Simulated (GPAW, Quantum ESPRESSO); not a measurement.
# Ti L₃ ELNES/XANES of TiS2 (P-3m1) from DFT, part 4 of 5

Do two independent programs agree on the Ti L₃ edge of TiS2 (P-3m1)? The same cell and functional are run with XSpectra and with GPAW.

Quantum ESPRESSO 7.5 and GPAW 26.7.0; core-hole supercells, plane-wave PAW LDA.

So far. Step 8 (Spectrum with XCH, Ti atom 1 (Quantum ESPRESSO)): The total-energy difference is 456.11 eV. Two terms are added: -1.48 eV, since the hole is spin-paired here and a spin-polarised one costs that much less in the free atom (computed apart); −2.13 eV, a third of the tabulated L₂–L₃ splitting, since the scalar-relativistic hole is their mean. The photon energy is then 452.50 eV. The tabulated edge of the element is 453.8 eV. The functional leaves an error of a few eV in such absolute values.

The database entry behind the starting cell is an old determination (1949), so it need not match the best structure at ambient conditions.

## (11) Spectrum without a core hole, Ti atom 1 (GPAW)

Level of this step: X-ray absorption from dipole matrix elements to empty bands, plane-wave PAW LDA (GPAW).

Without a hole the spectrum is the empty density of states of the right symmetry on the absorber, weighted by matrix elements. It needs only the small cell and serves as the baseline. The data set with a hole of occupation 0 only carries the core orbital.

xas.py reads:

```python
import numpy as np
from ase import Atoms
from ase.parallel import parprint, paropen
from gpaw import GPAW, PW, FermiDirac, Mixer, MixerDif, setup_paths
from gpaw.test import gen
setup_paths.insert(0, '.')
gen('Ti', name='nch2p', xcname='LDA', corehole=(2, 1, 0), write_xml=True)
from gpaw.mpi import world
world.barrier()

atoms = Atoms('TiS2',
    cell=[[3.412, 0, 0],
     [-1.706, 2.95487868, 0],
     [0, 0, 5.695]],
    scaled_positions=[[0, 0, 0],
     [0.66666667, 0.33333333, 0.75],
     [0.33333333, 0.66666667, 0.25]],
    pbc=True)
atoms.calc = calc = GPAW(legacy_gpaw=True, mode=PW(500, force_complex_dtype=True), xc='LDA', setups={0: 'nch2p'},
    kpts={'size': (11, 11, 6), 'gamma': True}, occupations=FermiDirac(0.1),
    charge=0, mixer=Mixer(0.1, 5, 50), maxiter=150,
    convergence={'density': 0.0001, 'eigenstates': 1e-6}, txt='scf.txt')
energy = atoms.get_potential_energy() + calc.get_reference_energy()
ef = calc.get_fermi_level()
out = dict(energy=energy, fermi=ef, forces=atoms.get_forces().tolist())
parprint(f'all-electron energy {energy:.4f} eV, Fermi level {ef:.4f} eV')
ev = np.array([[calc.get_eigenvalues(k, s) for k in range(len(calc.get_ibz_k_points()))] for s in range(calc.get_number_of_spins())])
out['homo'], out['lumo'], out['counts'] = ev[ev < ef].max(), ev[ev > ef].min(), sorted(set((ev < ef).sum((0, 2)).tolist()))
out['filled'] = (ev[:, 0] < ef).sum(1).tolist()

from ase.units import Ha
from gpaw.xas import dipole_matrix_elements
nb = int(calc.get_number_of_electrons() / 2) + 42
top = nb
nscf = calc.fixed_density(kpts={'size': (8, 8, 4), 'gamma': True},
    convergence={'eigenstates': 1.0}, txt='nscf.txt')
nscf.diagonalize_full_hamiltonian(nbands=nb)
cell = atoms.cell.array
ops = [cell.T @ U.T @ np.linalg.inv(cell.T) for U in nscf.wfs.kd.symmetry.op_scc]
E = np.arange(-25, 34, 0.1)
fwhm = np.interp(E, [4, 25], [0.9, 3.5])
Y, X, zero, highest = 0, 0, 1e9, 1e9
for spin in range(nscf.get_number_of_spins()):
    wfs = nscf.wfs
    mine = wfs.bd.get_slice()  # this rank's bands
    A = dipole_matrix_elements(wfs.setups[0])
    eps = np.zeros((wfs.kd.nibzkpts, nb))
    d = np.zeros((3, A.shape[1], wfs.kd.nibzkpts, nb), complex)
    for kpt in wfs.kpt_u:
        if kpt.s == spin and 0 in kpt.P_ani:
            eps[kpt.k, mine] = kpt.eps_n * Ha
            d[:, :, kpt.k, mine] = (kpt.weight * wfs.nspins / 2) ** 0.5 * np.inner(A, kpt.P_ani[0])
    world.sum(eps)
    world.sum(d)
    T = np.einsum('amkn,bmkn->abkn', d, d.conj()).real
    T = sum(np.einsum('ai,ijkn,bj->abkn', R, T, R) for R in ops) / len(ops)
    empty = eps > ef
    zero, highest = min(zero, eps[empty].min()), min(highest, eps[:, top - 1].min())
    lines = [(eps, T, empty)] if spin == 0 else lines + [(eps, T, empty)]
for eps, T, empty in lines:
    f = np.einsum('aakn->akn', T).reshape(3, -1)
    x = eps.ravel() - zero
    w = np.interp(x, E, fwhm) / 2.35482
    g = np.exp(-0.5 * ((E[:, None] - x) / w) ** 2) / (w * (2 * np.pi) ** 0.5)
    Y = Y + (f * empty.ravel()) @ g.T
    X = X + (f * ~empty.ravel()) @ g.T
out.update(E=E.round(2).tolist(), xas=Y.tolist(), xes=X.tolist(), zero=zero, valid=highest - zero, nk=len(eps), nb=nb)
for i in range(0, len(E), 10):
    parprint(f'{E[i]:7.2f}', *(f'{v:10.3e}' for v in Y[:, i]))
import json
with paropen('out.json', 'w') as f:
    json.dump(out, f)
```

Command:

```console
$ OMP_NUM_THREADS=1 mpirun -n 4 gpaw python xas.py
```

Numbers of over 12 decimals in the logs are rounded to 6 here.

Log:

```text
Input parameters:
  convergence: {density: 0.0001,
                eigenstates: 1e-06}
  kpts: {gamma: True,
         size: (11, 11, 6)}
  maxiter: 150
  mixer: {backend: pulay,
          beta: 0.1,
          method: separate,
          nmaxold: 5,
          weight: 50}
  mode: {ecut: 500.0,
         force_complex_dtype: True,
         name: pw}
  occupations: {fixmagmom: False,
                name: fermi-dirac,
[...]
*d    :     0.835976
--------------------------------

Diagonalizing with gridspacing h=0.050

state   all-electron     PAW
-------------------------------
3s:      -2.287902    -2.288205
3p:      -1.425558    -1.426242
3d:      -0.164024    -0.164519
*f:                    0.065395
-------------------------------
all-electron energy -44843.9535 eV, Fermi level 5.5491 eV
[...]
32.00  2.432e-04  2.431e-04  2.652e-04
  33.00  2.679e-04  2.748e-04  2.786e-04
[key lines of the parts left out:]
Converged after 14 iterations.
Dipole moment: (-0.000000, 0.000000, -0.000000) |e|*Ang
Free energy:    -20.846369
Fermi level: 5.54914
```

Hardware: 4 MPI ranks of Arm Neoverse V1, shared host.

The Ti L₃ spectrum, Ti atom 1, no core hole (energy from the lowest empty level; intensity scaled to a mean of 1 over the first 20 eV; polarised curves are means over the symmetry-equivalent atoms):

```csv
E (eV),isotropic,ε ⊥ c,ε ∥ c
-2.00,0.00,0.00,0.00
-1.25,0.00,0.00,0.00
-0.50,0.09,0.08,0.12
0.25,1.52,1.37,1.83
1.00,3.70,3.78,3.55
1.75,5.75,6.21,4.83
2.50,1.80,1.65,2.09
3.25,3.95,3.72,4.41
4.00,2.68,2.60,2.85
4.75,0.27,0.26,0.29
5.50,0.02,0.02,0.02
6.25,0.09,0.10,0.07
7.00,0.23,0.26,0.18
7.75,0.39,0.42,0.34
8.50,0.54,0.57,0.48
9.25,0.67,0.70,0.60
10.00,0.67,0.66,0.67
10.75,0.59,0.56,0.65
11.50,0.55,0.53,0.59
12.25,0.49,0.49,0.50
13.00,0.39,0.40,0.38
13.75,0.31,0.33,0.29
14.50,0.28,0.28,0.26
15.25,0.27,0.27,0.26
16.00,0.27,0.27,0.28
16.75,0.27,0.26,0.28
17.50,0.27,0.27,0.27
18.25,0.27,0.27,0.26
19.00,0.28,0.28,0.27
19.75,0.29,0.29,0.30
20.50,0.32,0.31,0.34
21.25,0.34,0.33,0.36
22.00,0.35,0.34,0.36
22.75,0.35,0.35,0.35
23.50,0.34,0.34,0.33
24.25,0.32,0.33,0.31
25.00,0.31,0.32,0.30
25.75,0.32,0.33,0.31
26.50,0.34,0.35,0.33
27.25,0.36,0.37,0.35
28.00,0.36,0.37,0.35
28.75,0.35,0.35,0.35
29.50,0.33,0.33,0.34
30.25,0.32,0.31,0.33
31.00,0.31,0.30,0.33
31.75,0.31,0.30,0.33
```

Main maxima below 30 eV (height): 1.6 eV (5.93), 3.4 eV (4.15) and 9.6 eV (0.69). 

The same matrix elements for filled bands give the Ti L₃ emission of Ti atom 1 (ground-state approximation; energy from the lowest empty level, largest value 1):

```csv
E (eV),emission
-24.00,0.00
-23.25,0.00
-22.50,0.00
-21.75,0.00
-21.00,0.00
-20.25,0.00
-19.50,0.00
-18.75,0.00
-18.00,0.00
-17.25,0.00
-16.50,0.00
-15.75,0.00
-15.00,0.00
-14.25,0.00
-13.50,0.00
-12.75,0.01
-12.00,0.04
-11.25,0.01
-10.50,0.00
-9.75,0.00
-9.00,0.00
-8.25,0.00
-7.50,0.00
-6.75,0.00
-6.00,0.00
-5.25,0.07
-4.50,0.23
-3.75,0.28
-3.00,0.76
-2.25,0.78
-1.50,0.35
-0.75,0.19
0.00,0.05
0.75,0.00
1.50,0.00
2.25,0.00
3.00,0.00
```

Emission maxima: -2.6 eV (1.00).

## (12) Reference energy of the supercell (GPAW)

Total energies of two programs can't be mixed, so the cell and mesh of GPAW's hole run get a reference energy of their own.

scf.py reads:

```python
import numpy as np
from ase import Atoms
from ase.parallel import parprint, paropen
from gpaw import GPAW, PW, FermiDirac, Mixer, MixerDif, setup_paths
from gpaw.test import gen
setup_paths.insert(0, '.')
gen('Ti', name='nch2p', xcname='LDA', corehole=(2, 1, 0), write_xml=True)
from gpaw.mpi import world
world.barrier()

atoms = Atoms('Ti4S8',
    cell=[[-3.412, 0, -5.695],
     [3.412, 0, -5.695],
     [3.412, -5.90975736, 0]],
    scaled_positions=[[0, 0, 0],
     [0, 0, 0.5],
     [0.5, 0.5, 0],
     [0.5, 0.5, 0.5],
     [0.29166667, 0.95833333, 0.83333333],
     [0.29166667, 0.95833333, 0.33333333],
     [0.79166667, 0.45833333, 0.83333333],
     [0.79166667, 0.45833333, 0.33333333],
     [0.70833333, 0.04166667, 0.66666667],
     [0.70833333, 0.04166667, 0.16666667],
     [0.20833333, 0.54166667, 0.66666667],
     [0.20833333, 0.54166667, 0.16666667]],
    pbc=True)
atoms.calc = calc = GPAW(legacy_gpaw=True, mode=PW(500, force_complex_dtype=True), xc='LDA', setups={0: 'nch2p'},
    kpts={'size': (4, 4, 4), 'gamma': True}, occupations=FermiDirac(0.1),
    charge=0, mixer=Mixer(0.1, 5, 50), maxiter=150,
    convergence={'density': 0.0001, 'eigenstates': 1e-6}, txt='scf.txt')
energy = atoms.get_potential_energy() + calc.get_reference_energy()
ef = calc.get_fermi_level()
out = dict(energy=energy, fermi=ef, forces=atoms.get_forces().tolist())
parprint(f'all-electron energy {energy:.4f} eV, Fermi level {ef:.4f} eV')
ev = np.array([[calc.get_eigenvalues(k, s) for k in range(len(calc.get_ibz_k_points()))] for s in range(calc.get_number_of_spins())])
out['homo'], out['lumo'], out['counts'] = ev[ev < ef].max(), ev[ev > ef].min(), sorted(set((ev < ef).sum((0, 2)).tolist()))
out['filled'] = (ev[:, 0] < ef).sum(1).tolist()
import json
with paropen('out.json', 'w') as f:
    json.dump(out, f)
```

Command:

```console
$ OMP_NUM_THREADS=1 mpirun -n 4 gpaw python scf.py
```

Log:

```text
Input parameters:
  convergence: {density: 0.0001,
                eigenstates: 1e-06}
  kpts: {gamma: True,
         size: (4, 4, 4)}
  maxiter: 150
  mixer: {backend: pulay,
          beta: 0.1,
          method: separate,
          nmaxold: 5,
          weight: 50}
  mode: {ecut: 500.0,
         force_complex_dtype: True,
         name: pw}
  occupations: {fixmagmom: False,
                name: fermi-dirac,
[...]
warnings.warn(
<dir> UserWarning: Using symmetrized grid: (36,36,36).

  warnings.warn('Using symmetrized grid: ({},{},{}).\n'.format(*N_c))
<dir> UserWarning: Using symmetrized grid: (36,36,36).

  warnings.warn('Using symmetrized grid: ({},{},{}).\n'.format(*N_c))
<dir> UserWarning: Using symmetrized grid: (36,36,36).

  warnings.warn('Using symmetrized grid: ({},{},{}).\n'.format(*N_c))
all-electron energy -179375.7265 eV, Fermi level 5.5548 eV
[key lines of the parts left out:]
Converged after 21 iterations.
Dipole moment: (0.000000, -0.000000, -0.000000) |e|*Ang
Free energy:    -83.303496
Fermi level: 5.55477
```

Reference energy: -179375.726 eV with the cores included.

(Continued in part 5 of 5.)

[Banner, clock and machine lines of the logs are left out without a mark of their own.]

[Logs are printed without paths, hosts, clocks, repeated set-up lines and the standing remarks that a program may print on its own settings, such as how far it seeks lower states.]

[Hosts, paths, dates, database ids (printed as entryN), source tags and the programs' standing remarks are cut or masked in the printed files.]

[Lists of maxima count a maximum above −3 eV only where it reaches 4 % of the highest in the window and stands out from its surroundings by 2 % of it (1.5 % where it reaches 55 %); shoulders and weaker maxima are passed over, and of the rest the first, up to two pre-edge ones and the few strongest are named.]
